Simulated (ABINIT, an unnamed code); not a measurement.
# Quasiparticle gap of BeSe (F-43m) in ABINIT, part 2 of 3

Wanted: ground state, empty states, screening and self-energy for BeSe (F-43m).

ABINIT 10.8.3.22 (patched build); PBE and many-body steps on it, plane waves. Known limits of the many-body steps: not at the basis limit; exchange with frozen shells missing; no spin-orbit coupling; coarse k mesh.

So far. Step 2 (Ground state): The gap is indirect, with the least direct gap 2.16 eV higher.

The database entry behind the starting cell differs from later determinations by our own check (about 1.3 % short), so it need not match the best structure at ambient conditions.

**3. Bands along the symmetry lines**

Level of this step: DFT, PBE, plane waves, norm-conserving pseudopotentials (ABINIT).

The cheap functional maps the bands first; the places of the edges decide which points the dearer methods must see.

The input, run.abi:

```
acell 3*1.0 Angstrom
rprim 
  0.000000000000 2.535000000000 2.535000000000
  2.535000000000 -0.000000000000 2.535000000000
  2.535000000000 2.535000000000 -0.000000000000
ntypat 2
znucl 4 34
natom 2
typat 1 2
xred 
  0.000000000000 0.000000000000 0.000000000000
  0.250000000000 0.250000000000 0.250000000000
pp_dirpath "pseudos"
pseudos "Be.upf, Se.upf"
ecut 39
iscf -2
irdden 1
kptopt 0
nkpt 50
kpt 
  0.00000000 0.00000000 0.00000000
  -0.06250000 -0.06250000 0.00000000
  -0.12500000 -0.12500000 0.00000000
  -0.18750000 -0.18750000 0.00000000
  -0.25000000 -0.25000000 0.00000000
  -0.31250000 -0.31250000 0.00000000
  -0.37500000 -0.37500000 0.00000000
  -0.43750000 -0.43750000 0.00000000
  -0.50000000 -0.50000000 0.00000000
  -0.48437500 -0.48437500 0.03125000
  -0.46875000 -0.46875000 0.06250000
  -0.45312500 -0.45312500 0.09375000
  -0.43750000 -0.43750000 0.12500000
  -0.42187500 -0.42187500 0.15625000
  -0.40625000 -0.40625000 0.18750000
  -0.39062500 -0.39062500 0.21875000
  -0.37500000 -0.37500000 0.25000000
  -0.37500000 0.00000000 0.37500000
  -0.32812500 0.00000000 0.32812500
  -0.28125000 0.00000000 0.28125000
  -0.23437500 0.00000000 0.23437500
  -0.18750000 0.00000000 0.18750000
  -0.14062500 0.00000000 0.14062500
  -0.09375000 0.00000000 0.09375000
  -0.04687500 0.00000000 0.04687500
  0.00000000 0.00000000 0.00000000
  0.00000000 0.00000000 0.06250000
  0.00000000 0.00000000 0.12500000
  0.00000000 0.00000000 0.18750000
  0.00000000 0.00000000 0.25000000
  0.00000000 0.00000000 0.31250000
  0.00000000 0.00000000 0.37500000
  0.00000000 0.00000000 0.43750000
  0.00000000 0.00000000 0.50000000
  -0.06250000 -0.03125000 0.46875000
  -0.12500000 -0.06250000 0.43750000
  -0.18750000 -0.09375000 0.40625000
  -0.25000000 -0.12500000 0.37500000
  -0.31250000 -0.15625000 0.34375000
  -0.37500000 -0.18750000 0.31250000
  -0.43750000 -0.21875000 0.28125000
  -0.50000000 -0.25000000 0.25000000
  -0.50000000 -0.28125000 0.21875000
  -0.50000000 -0.31250000 0.18750000
  -0.50000000 -0.34375000 0.15625000
  -0.50000000 -0.37500000 0.12500000
  -0.50000000 -0.40625000 0.09375000
  -0.50000000 -0.43750000 0.06250000
  -0.50000000 -0.46875000 0.03125000
  -0.50000000 -0.50000000 0.00000000
istwfk *1
nband 17
nbdbuf 2
tolwfr 1e-08
nstep 40
prtwf 0
prtvol 0
indata_prefix "in"
outdata_prefix "out"
tmpdata_prefix "tmp"
```

On the command line:

```sh
$ abinit run.abi > log
```

Numbers of over 12 decimals in the logs are rounded to 6 here.

The program printed:

```text
.Version 10.8.3.22 of ABINIT. v10.8.2 released Aug 2026.

 Symmetries : space group F-4 3 m (#216); Bravais cF (face-center cubic)
[... echo of the input left out ...]
== DATASET  1 ==================================================================
-   mpi_nproc: 1, omp_nthreads: -1 (-1 if OMP is not activated)

--- !DatasetInfo
iteration_state: {dtset: 1, }
dimensions: {natom: 2, nkpt: 50, mband: 17, nsppol: 1, nspinor: 1, nspden: 1, mpw: 2637, }
cutoff_energies: {ecut:  39.0, pawecutdg:  -1.0, }
electrons: {nelect:   2.00000000E+01, charge:   0.00000000E+00, occopt:   1.00000000E+00, tsmear:   1.00000000E-02, }

 Real(R)+Recip(G) space primitive vectors, cartesian coordinates (Bohr,Bohr^-1):
 R(1)=  0.0000000  4.7904557  4.7904557  G(1)= -0.1043742  0.1043742  0.1043742
 R(2)=  4.7904557  0.0000000  4.7904557  G(2)=  0.1043742 -0.1043742  0.1043742
 R(3)=  4.7904557  4.7904557  0.0000000  G(3)=  0.1043742  0.1043742 -0.1043742
 Unit cell volume ucvol=  2.1986722E+02 bohr^3
 Angles (23,13,12)=  6.00000000E+01  6.00000000E+01  6.00000000E+01 degrees

 getcut: wavevector=  0.0000  0.0000  0.0000  ngfft=  40  40  40
         ecut(hartree)=     39.000   => boxcut(ratio)=   2.10025

--- Pseudopotential description ------------------------------------------------
- Be Generated using ONCVPSP code by D. R. Hamann
-  4.00000   4.00000  171031                  znucl, zion, pspdat
12 -101130 1 -1 1358                          pspcod,pspxc,lmax,lloc,mmax
     nproj     2     2     0
  pspatm : epsatm=    3.09777737
         --- l  ekb(1:nproj) -->
             0   -6.963791   -2.566656
             1   -2.597416   -0.573818
 pspatm: atomic psp has been read  and splines computed

- Se Generated using ONCVPSP code by D. R. Hamann
- 34.00000  16.00000  171031                  znucl, zion, pspdat
12 -101130 2 -1 1214                          pspcod,pspxc,lmax,lloc,mmax
     nproj     2     2     2
  pspatm : epsatm=   29.53331881
         --- l  ekb(1:nproj) -->
             0    8.980642    1.012006
[...]
pspatm: atomic psp has been read  and splines computed

--------------------------------------------------------------------------------

================================================================================
 prteigrs : about to open file out_EIG
 Non-SCF case, kpt    1 (  0.00000  0.00000  0.00000), residuals and eigenvalues=
  3.15E-09  8.97E-10  1.87E-09  5.22E-09  3.07E-09  4.83E-09  3.47E-09  1.43E-09
  2.21E-09  3.03E-09  2.36E-09  2.90E-09  4.57E-09  8.71E-09  3.71E-09  9.73E-09
  1.09E-07
 -3.5087E+00 -1.5711E+00 -1.5711E+00 -1.5711E+00 -1.5708E+00 -1.5708E+00
 -3.6727E-01  1.5048E-01  1.5048E-01  1.5048E-01  3.2313E-01  3.3511E-01
  3.3511E-01  3.3511E-01  6.0338E-01  6.1793E-01  6.1793E-01
 Non-SCF case, kpt    2 ( -0.06250 -0.06250  0.00000), residuals and eigenvalues=
[...]
Non-SCF case, kpt    3 ( -0.12500 -0.12500  0.00000), residuals and eigenvalues=
[...]
1.61E-05
[...]
3.7267E-01  3.7267E-01  5.2667E-01  6.3042E-01  6.3131E-01
[...]
Non-SCF case, kpt   49 ( -0.50000 -0.46875  0.03125), residuals and eigenvalues=
[...]
5.9091E-01  5.9246E-01  7.0194E-01  7.0334E-01  7.5878E-01
 Non-SCF case, kpt   50 ( -0.50000 -0.50000  0.00000), residuals and eigenvalues=
[...]
-3.5087E+00 -1.5711E+00 -1.5710E+00 -1.5710E+00 -1.5708E+00 -1.5708E+00
 -2.9557E-01 -4.4283E-02  4.7209E-02  4.7209E-02  2.4369E-01  3.0482E-01
  5.9517E-01  5.9517E-01  7.0882E-01  7.1081E-01  7.6549E-01

--- !ResultsGS
iteration_state: {dtset: 1, }
comment   : Summary of ground state results
lattice_vectors:
- [  0.0000000,   4.7904557,   4.7904557, ]
- [  4.7904557,  -0.0000000,   4.7904557, ]
- [  4.7904557,   4.7904557,  -0.0000000, ]
lattice_lengths: [   6.77473,    6.77473,    6.77473, ]
lattice_angles: [ 60.000,  60.000,  60.000, ] # degrees, (23, 13, 12)
lattice_volume:   2.1986722E+02
convergence: {deltae:  0.000E+00, res2:  0.000E+00, residm:  9.963E-09, diffor:  0.000E+00, }
etotal    :  -1.35248268E+02
entropy   :   0.00000000E+00
fermie    :   1.50479121E-01
cartesian_stress_tensor: null
pressure_GPa: null
xred      :
- [  0.0000E+00,   0.0000E+00,   0.0000E+00, Be]
- [  2.5000E-01,   2.5000E-01,   2.5000E-01, Se]
cartesian_forces: null
force_length_stats: {min: null, max: null, mean: null, }

 Integrated electronic density in atomic spheres:
 ------------------------------------------------
 Atom  Sphere_radius  Integrated_density
[...]
================================================================================

 ----iterations are completed or convergence reached----

 Mean square residual over all n,k,spin=   44.974E-10; max=  99.628E-10
 reduced coordinates (array xred) for    2 atoms
       0.000000000000      0.000000000000      0.000000000000
       0.250000000000      0.250000000000      0.250000000000

 cartesian coordinates (angstrom) at end:
    1      0.000000     0.000000     0.000000
    2      1.267500     1.267500     1.267500
 length scales=  1.889726125908  1.889726125908  1.889726125908 bohr
              =  1.000000000000  1.000000000000  1.000000000000 angstroms
 prteigrs : about to open file out_EIG
 Eigenvalues (hartree) for nkpt=  50  k points:
 kpt#   1, nband= 17, wtk=  1.00000, kpt=  0.0000  0.0000  0.0000 (reduced coord)
[...]
kpt#   2, nband= 17, wtk=  1.00000, kpt= -0.0625 -0.0625  0.0000 (reduced coord)
[...]
kpt#   3, nband= 17, wtk=  1.00000, kpt= -0.1250 -0.1250  0.0000 (reduced coord)
[...]
kpt#  49, nband= 17, wtk=  1.00000, kpt= -0.5000 -0.4687  0.0313 (reduced coord)
[...]
0.75878
 kpt#  50, nband= 17, wtk=  1.00000, kpt= -0.5000 -0.5000  0.0000 (reduced coord)
  -3.50872   -1.57110   -1.57101   -1.57101   -1.57083   -1.57077   -0.29557   -0.04428
   0.04721    0.04721    0.24369    0.30482    0.59517    0.59517    0.70882    0.71081
   0.76549

== END DATASET(S) ==============================================================
================================================================================

 -outvars: echo values of variables after computation  --------
            nband          17
             nkpt          50
          spgroup         216
 [... the other variables as echoed above ...]

 Calculation completed.
```

This step gave:

```yaml
gap: 2.536 eV
k_of_the_valence_top: 0, 0, 0
k_of_the_conduction_bottom: -0.5, -0.5, 0
least_direct_gap: 4.698 eV
```

The gap is 2.536 eV, as in the run before at this level.

The electronic bands at the labelled points (eV, zero at the top of the highest filled band):

```tsv
point	band 7	band 8	band 9	band 10	band 11	band 12	band 13	band 14
Γ	-14.09	0.00	0.00	0.00	4.70	5.02	5.02	5.02
halfway	-13.27	-3.03	-1.75	-1.75	3.75	5.88	8.19	8.19
X	-12.14	-5.30	-2.81	-2.81	2.54	4.20	12.10	12.10
halfway	-12.13	-5.18	-3.37	-2.69	3.05	4.86	11.39	11.53
U	-12.15	-4.85	-4.26	-2.35	3.72	6.93	9.95	10.39
jump to K	-12.15	-4.85	-4.26	-2.35	3.72	6.93	9.95	10.39
halfway	-13.21	-3.79	-2.32	-0.66	5.47	6.23	6.70	8.00
Γ	-14.09	0.00	0.00	0.00	4.70	5.02	5.02	5.02
halfway	-13.48	-3.55	-0.67	-0.67	4.64	5.96	5.96	8.65
L	-12.64	-5.98	-1.14	-1.14	4.51	6.00	6.00	10.15
halfway	-12.39	-5.47	-3.00	-1.99	5.51	5.84	8.56	9.93
W	-12.10	-4.58	-4.03	-3.50	6.20	7.30	7.40	8.30
halfway	-12.12	-5.06	-3.32	-3.19	3.79	5.27	10.28	10.81
X	-12.14	-5.30	-2.81	-2.81	2.54	4.20	12.10	12.10
```

The electronic bands as a text plot (rows in eV, shown from -8.0 to 8.5 only):

```
    8.2 |     ++            +++++                        ++
    7.5 |                   ++++ ++        +         +    ++
    6.8 |    +            +   +++  ++               +    + +
    6.1 |  +++++         +      +++      ++ +++++++++ +++++ +
    5.4 | +     ++      +     ++++++++  ++++         +++   + +
    4.7 |++++     +    +    ++     ++++++++++++++++++       + ++
    4.1 |    +++   ++++   ++                                 +  +
    3.4 |       ++     +++                                    +
    2.7 |         +++++                                        ++
    2.0 |
    1.3 |
    0.6 |
   -0.1 |**                      **********
   -0.8 |  **                 ***  ***     ******
   -1.5 |  *****            **   ****    **      *****
   -2.1 |    *  **       ***    *          *        ****
   -2.8 |     **  *******     ** **                   * *     ***
   -3.5 |              **   **  *           *          * *****
   -4.2 |       **       ***  **             **         ****
   -4.9 |         ***  *******                         *********
   -5.6 |            **                        **   ***         *
   -6.3 |                                        ***
   -7.0 |
   -7.7 |
         Γ           X  U|K            Γ         L        W     X
```

**4. Empty states on the mesh, 4×4×4 mesh, 91 bands**

The sums over transitions need many empty states on a uniform mesh; this step solves for them.

The input, run.abi:

```
acell 3*1.0 Angstrom
rprim 
  0.000000000000 2.535000000000 2.535000000000
  2.535000000000 -0.000000000000 2.535000000000
  2.535000000000 2.535000000000 -0.000000000000
ntypat 2
znucl 4 34
natom 2
typat 1 2
xred 
  0.000000000000 0.000000000000 0.000000000000
  0.250000000000 0.250000000000 0.250000000000
pp_dirpath "pseudos"
pseudos "Be.upf, Se.upf"
ecut 39
ngkpt 4 4 4
nshiftk 1
shiftk 0 0 0
kptopt 1
chksymbreak 0
iscf -2
irdden 1
istwfk *1
nband 91
nbdbuf 8
tolwfr 1e-09
nstep 60
prtvol 0
indata_prefix "in"
outdata_prefix "out"
tmpdata_prefix "tmp"
```

On the command line:

```sh
$ abinit run.abi > log
```

The program printed:

```text
.Version 10.8.3.22 of ABINIT. v10.8.2 released Aug 2026.

 Symmetries : space group F-4 3 m (#216); Bravais cF (face-center cubic)
[... echo of the input left out ...]
== DATASET  1 ==================================================================
-   mpi_nproc: 1, omp_nthreads: -1 (-1 if OMP is not activated)

--- !DatasetInfo
iteration_state: {dtset: 1, }
dimensions: {natom: 2, nkpt: 8, mband: 91, nsppol: 1, nspinor: 1, nspden: 1, mpw: 2637, }
cutoff_energies: {ecut:  39.0, pawecutdg:  -1.0, }
electrons: {nelect:   2.00000000E+01, charge:   0.00000000E+00, occopt:   1.00000000E+00, tsmear:   1.00000000E-02, }

 Real(R)+Recip(G) space primitive vectors, cartesian coordinates (Bohr,Bohr^-1):
 R(1)=  0.0000000  4.7904557  4.7904557  G(1)= -0.1043742  0.1043742  0.1043742
 R(2)=  4.7904557  0.0000000  4.7904557  G(2)=  0.1043742 -0.1043742  0.1043742
 R(3)=  4.7904557  4.7904557  0.0000000  G(3)=  0.1043742  0.1043742 -0.1043742
 Unit cell volume ucvol=  2.1986722E+02 bohr^3
 Angles (23,13,12)=  6.00000000E+01  6.00000000E+01  6.00000000E+01 degrees

 getcut: wavevector=  0.0000  0.0000  0.0000  ngfft=  40  40  40
         ecut(hartree)=     39.000   => boxcut(ratio)=   2.10025

--- Pseudopotential description ------------------------------------------------
- Be Generated using ONCVPSP code by D. R. Hamann
-  4.00000   4.00000  171031                  znucl, zion, pspdat
12 -101130 1 -1 1358                          pspcod,pspxc,lmax,lloc,mmax
     nproj     2     2     0
  pspatm : epsatm=    3.09777737
         --- l  ekb(1:nproj) -->
             0   -6.963791   -2.566656
             1   -2.597416   -0.573818
 pspatm: atomic psp has been read  and splines computed

- Se Generated using ONCVPSP code by D. R. Hamann
- 34.00000  16.00000  171031                  znucl, zion, pspdat
12 -101130 2 -1 1214                          pspcod,pspxc,lmax,lloc,mmax
     nproj     2     2     2
  pspatm : epsatm=   29.53331881
         --- l  ekb(1:nproj) -->
             0    8.980642    1.012006
[...]
pspatm: atomic psp has been read  and splines computed

--------------------------------------------------------------------------------

================================================================================
 prteigrs : about to open file out_EIG
 Non-SCF case, kpt    1 (  0.00000  0.00000  0.00000), residuals and eigenvalues=
  9.63E-10  2.62E-10  1.47E-10  9.25E-11  9.92E-11  1.33E-10  5.12E-10  2.66E-10
  5.76E-10  7.62E-10  8.64E-10  2.06E-10  7.92E-10  4.02E-10  2.47E-11  2.47E-11
  5.60E-11  2.80E-10  3.40E-10  7.02E-10  2.13E-11  5.15E-11  3.51E-11  5.37E-11
[...]
-3.5087E+00 -1.5711E+00 -1.5711E+00 -1.5711E+00 -1.5708E+00 -1.5708E+00
 -3.6727E-01  1.5048E-01  1.5048E-01  1.5048E-01  3.2313E-01  3.3511E-01
  3.3511E-01  3.3511E-01  6.0338E-01  6.1793E-01  6.1793E-01  6.9316E-01
[...]
3.6145E+00  3.6176E+00  3.6176E+00  3.6176E+00  3.7097E+00  3.7097E+00
  3.7097E+00  3.8222E+00  3.8237E+00  3.8284E+00  3.8292E+00  3.8301E+00
  3.8485E+00
 prteigrs : prtvol=0 or 1, do not print more k-points.

--- !ResultsGS
iteration_state: {dtset: 1, }
comment   : Summary of ground state results
lattice_vectors:
- [  0.0000000,   4.7904557,   4.7904557, ]
- [  4.7904557,  -0.0000000,   4.7904557, ]
- [  4.7904557,   4.7904557,  -0.0000000, ]
lattice_lengths: [   6.77473,    6.77473,    6.77473, ]
lattice_angles: [ 60.000,  60.000,  60.000, ] # degrees, (23, 13, 12)
lattice_volume:   2.1986722E+02
convergence: {deltae:  0.000E+00, res2:  0.000E+00, residm:  9.987E-10, diffor:  0.000E+00, }
etotal    :  -1.35248268E+02
entropy   :   0.00000000E+00
fermie    :   1.50479121E-01
cartesian_stress_tensor: null
pressure_GPa: null
xred      :
- [  0.0000E+00,   0.0000E+00,   0.0000E+00, Be]
- [  2.5000E-01,   2.5000E-01,   2.5000E-01, Se]
cartesian_forces: null
force_length_stats: {min: null, max: null, mean: null, }

 Integrated electronic density in atomic spheres:
 ------------------------------------------------
 Atom  Sphere_radius  Integrated_density
[...]
================================================================================

 ----iterations are completed or convergence reached----

 Mean square residual over all n,k,spin=   34.193E-11; max=  99.870E-11
 reduced coordinates (array xred) for    2 atoms
[...]
0.250000000000      0.250000000000      0.250000000000

 cartesian coordinates (angstrom) at end:
    1      0.000000     0.000000     0.000000
    2      1.267500     1.267500     1.267500
 length scales=  1.889726125908  1.889726125908  1.889726125908 bohr
              =  1.000000000000  1.000000000000  1.000000000000 angstroms
 prteigrs : about to open file out_EIG
 Eigenvalues (hartree) for nkpt=   8  k points:
 kpt#   1, nband= 91, wtk=  0.01563, kpt=  0.0000  0.0000  0.0000 (reduced coord)
[...]
3.40778    3.40778    3.43619    3.43619    3.43619    3.61448    3.61448    3.61765
   3.61765    3.61765    3.70967    3.70967    3.70967    3.82216    3.82365    3.82843
   3.82917    3.83013    3.84854
 prteigrs : prtvol=0 or 1, do not print more k-points.

== END DATASET(S) ==============================================================
================================================================================

 -outvars: echo values of variables after computation  --------
            nband          91
             nkpt           8
          spgroup         216
 [... the other variables as echoed above ...]

 Calculation completed.
```

This step gave:

| Property | Result |
| --- | --- |
| gap | 2.536 eV |
| k of the valence top | 0, 0, 0 |
| k of the conduction bottom | 0.5, 0.5, 0 |
| least direct gap | 4.698 eV |
| k points computed | 8 |
| lowest point of the top converged band, above the valence top | 89.3829 eV |

On this mesh the gap is 2.536 eV.

**5. Screening, 4×4×4 mesh, 83 bands, screening to 176.9 eV**

The RPA dielectric matrix is built and inverted for each q.

This step: RPA screening on PBE, plane waves, norm-conserving pseudopotentials.

run.abi: that of step 4 with these lines changed.

```diff
@@ -20,10 +20,11 @@
 chksymbreak 0
-iscf -2
-irdden 1
 istwfk *1
-nband 91
-nbdbuf 8
-tolwfr 1e-09
-nstep 60
-prtvol 0
+occopt 1
+irdwfk 1
+optdriver 3
+nband 83
+ecuteps 6.5
+inclvkb 2
+awtr 1
+symchi 1
 indata_prefix "in"
```

On the command line:

```sh
$ abinit run.abi > log
```

The program printed:

```text
.Version 10.8.3.22 of ABINIT. v10.8.2 released Aug 2026.

 Symmetries : space group F-4 3 m (#216); Bravais cF (face-center cubic)
[... echo of the input left out ...]
== DATASET  1 ==================================================================
-   mpi_nproc: 1, omp_nthreads: -1 (-1 if OMP is not activated)

--- !DatasetInfo
iteration_state: {dtset: 1, }
dimensions: {natom: 2, nkpt: 8, mband: 83, nsppol: 1, nspinor: 1, nspden: 1, mpw: 2637, }
cutoff_energies: {ecut:  39.0, pawecutdg:  -1.0, }
electrons: {nelect:   2.00000000E+01, charge:   0.00000000E+00, occopt:   1.00000000E+00, tsmear:   1.00000000E-02, }

 SCREENING: Calculation of the susceptibility and dielectric matrices

 Based on a program developped by R.W. Godby, V. Olevano, G. Onida, and L. Reining.
 Incorporated in ABINIT by V. Olevano, G.-M. Rignanese, and M. Torrent.
.Using double precision arithmetic ; gwpc =  8

[... cell and pseudopotentials left out ...]
--------------------------------------------------------------------------------

 ==== K-mesh for the wavefunctions ====
 Number of points in the irreducible wedge :     8
[... list of points left out ...]
 Together with 24 symmetry operations and time-reversal symmetry
 yields    64 points in the full Brillouin Zone.

 ==== Q-mesh for the screening function ====
 Number of points in the irreducible wedge :     8
[... list of points left out ...]
 Together with 24 symmetry operations and time-reversal symmetry
 yields    64 points in the full Brillouin Zone.

 setmesh: FFT mesh size selected  =    27x   27x   27
          total number of points  =        19683

 vcoul_init : cutoff-mode = AUXILIARY_FUNCTION
 q-points for optical limit:   1
     1)      0.000010    0.000020    0.000030

- screening: taking advantage of time-reversal symmetry
- Maximum band index for partially occupied states nbvw = 10
- Remaining bands to be divided among processors   nbcw = 73
- Number of bands treated by each node ~73

 Number of electrons calculated from density =   20.0000; Expected =   20.0000
 average of density, n =  0.090964
 r_s =    1.3794
 omega_plasma =   29.0931 [eV]

 calculating chi0 at frequencies [eV] :
  1    0.000000E+00    0.000000E+00
  2    0.000000E+00    2.909312E+01

--------------------------------------------------------------------------------
  q-point number  1        q = ( 0.000000, 0.000000, 0.000000) [r.l.u.]
--------------------------------------------------------------------------------
[... chi0 elements left out ...]
 For q-point:  0.000010 0.000020 0.000030
  dielectric constant =   6.9087
  dielectric constant without local fields =   7.8916

  Average fulfillment of the sum rule on Im[epsilon] for q-point    1 :     62.69  [%]
[... wings left out ...]
  q-point number  2        q = ( 0.250000, 0.000000, 0.000000) [r.l.u.]
--------------------------------------------------------------------------------
[... chi0 elements left out ...]
  Average fulfillment of the sum rule on Im[epsilon] for q-point    2 :     75.40  [%]

 [... 6 further q-points ...]
```

Numbers from this step:

* ε∞ with local fields, on this mesh, along the program's q direction: 6.909
* the same without local fields: 7.892
* plasma frequency: 29.09 eV
* plane waves in the screening matrix: 169

Local fields lower ε∞ by 12 %. On a Γ-centred mesh this coarse the value itself is usually too large, while a short band sum pulls it down.

(Continued in part 3 of 3.)

[Paths, hosts, dates, memory and timing lines, banners, echoed tables and standing remarks are left out of the program output.]

[Logs are printed without paths, hosts, clocks, repeated set-up lines and the standing remarks that a program may print on its own settings, such as how far it seeks lower states.]

[Runs of the session that timed out or met a known fault of the program may be left out.]

[Hosts, paths, dates, database ids (printed as entryN), source tags and the programs' standing remarks are cut or masked in the printed files.]

[G0W0 gaps are taken among the corrected bands and points alone; a level outside them can change the order at an edge.]

[Where the unnamed code stands beside ABINIT at settings called matched, ABINIT's density can come from a denser mesh and the files from another edition; pairs whose starting gaps differed by over 0.03 eV were left out, so agreement reads better than it is.]
